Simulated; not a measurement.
```
! title: Optical response of a layer of Te2Pd (model structure)
! method: DFT, PBE, plane-wave PAW, default files, scalar-relativistic, independent-particle optical response without local fields (and 2 further levels or steps)
! program: unnamed code
! settings of one run: response mesh 15×15×1, line width 0.1 eV, cutoff 420 eV, Gaussian occupations, smearing width 0.02 eV, geometry relaxed
! cost: 3 runs, 46 s in all on 4 threads of Intel Xeon Platinum 8259CL at 2.50GHz (Skylake/Cascade Lake), shared host (the runs of this entry)
! notes: Values taken over the cell’s volume include its vacuum. Excitons and phonon-assisted transitions are missing, and so are local fields; PBE gaps are as a rule too small, which pulls the onset down and the polarisability up. Spin-orbit coupling is left out although heavy atoms are present.
! gap on the path: 0.247 eV
! least direct gap on the path: 0.567 eV
! static polarisability along x: 22.6 Å
! onset (0.5 % absorbance, or the direct gap if higher): 0.567 eV
! strongest absorbance peak: 1.03 eV
! peak absorbance: 18.1 %
CELL_PARAMETERS angstrom
4.02254 0.00000 0.00000
-2.01127 3.48362 0.00000
0.00000 0.00000 17.77000
ATOMIC_POSITIONS crystal
Te 0.00000 0.00000 0.57788
Te 0.66667 0.33333 0.42212
Pd 0.33333 0.66667 0.50000
```

[Logs are printed without paths, hosts, clocks, repeated set-up lines and the standing remarks that a program may print on its own settings, such as how far it seeks lower states.]

[Hosts, paths, dates, database ids (printed as entryN), source tags and the programs' standing remarks are cut or masked in the printed files.]
